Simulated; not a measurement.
# BN (P6_3/mmc): pressure against volume, fitted and tested on a withheld row

The database entry behind the starting cell differs from later determinations by our own check (about 0.3 % short, minor phase), so it need not match the best structure at ambient conditions.

System: BN (P6_3/mmc), 2 B and 2 N in the cell. From the study “Phonons of BN (P6_3/mmc) against volume”.

Method: DFT PBEsol+D3(BJ), scalar-relativistic, plane waves, PAW; PAW set soft_1. Settings shared by all rows: cutoff 420 eV, 12×12×4 k-mesh. The PAW files were made for PBE; the program adapts parts of them to the functional of the run, but their partial waves stay those of PBE, an approximation that was not tested in this session. Only the zone centre was solved, so an instability at another wavevector cannot show here.

Each row is one cell with its response, relaxed at fixed volume as far as symmetry leaves anything free; energies are extrapolated to zero smearing, and E0 is that at rest; the axis is the Cartesian z axis of the cell; shape and atoms are relaxed in each cell where symmetry leaves them free.

The table, with one value held back:

```tsv
volume (Å³/atom)	pressure (GPa)
7.809	5.468
7.9825	3.928
8.156	2.652
8.3296	1.585
8.5031	0.704
8.5899	0.328
8.6766	-0.006
8.8502	?
9.0237	-0.989
9.1972	-1.311
```

Fit the rows given and predict the pressure at volume = 8.8502 Å³/atom.

**Law.** The bulk modulus is B = −dP/d ln V, and it changes with volume, so the pressure is fitted as a parabola in u = ln(V/8.5899). In symbols, P = c0 + c1 u + c2 u², with pressure in GPa.

**Fit.** Least squares on 9 rows gives c0 = 0.31427, c1 = -36.0441 and c2 = 185.417.

```tsv
volume (Å³/atom)	u	computed	fit	computed − fit
7.809	-0.09531	5.468	5.4340	0.0340
7.9825	-0.073335	3.928	3.9548	-0.0268
8.156	-0.051833	2.652	2.6807	-0.0287
8.3296	-0.030772	1.585	1.5990	-0.0140
8.5031	-0.010156	0.704	0.6995	0.0045
8.5899	0	0.328	0.3143	0.0137
8.6766	0.010043	-0.006	-0.0290	0.0230
9.0237	0.049267	-0.989	-1.0115	0.0225
9.1972	0.068312	-1.311	-1.2827	-0.0283
```

At V = 8.5899, where u = 0, the slope gives B = −dP/d ln V = 36 GPa. The fit crosses zero pressure at u = 0.00915, V = 8.669 Å³/atom.

**Prediction.** At volume = 8.8502 Å³/atom, u = 0.029853, so the law predicts -0.5965 GPa. The computed value is -0.556 GPa, 0.0405 above the prediction. The row lies between fitted rows, so this is an interpolation. The miss is 1.7 times the rms residual of the fit, 0.0234.

Wall times in the study that this comes from, which may hold more runs than are used here (PBEsol+D3(BJ), BN, 4 atoms, k-mesh 12×12×4, cutoff 420 eV), all on 4 threads of Arm Neoverse V2, shared host:

| run | runs | wall time |
| --- | --- | --- |
| cell relaxation | 11 | 1.4 to 3.5 s each |
| DFPT phonons and Raman tensors | 1 | 3.6 min |
| DFPT phonons | 9 | 11 to 17 s each |

[Logs are printed without paths, hosts, clocks, repeated set-up lines and the standing remarks that a program may print on its own settings, such as how far it seeks lower states.]

[Hosts, paths, dates, database ids (printed as entryN), source tags and the programs' standing remarks are cut or masked in the printed files.]
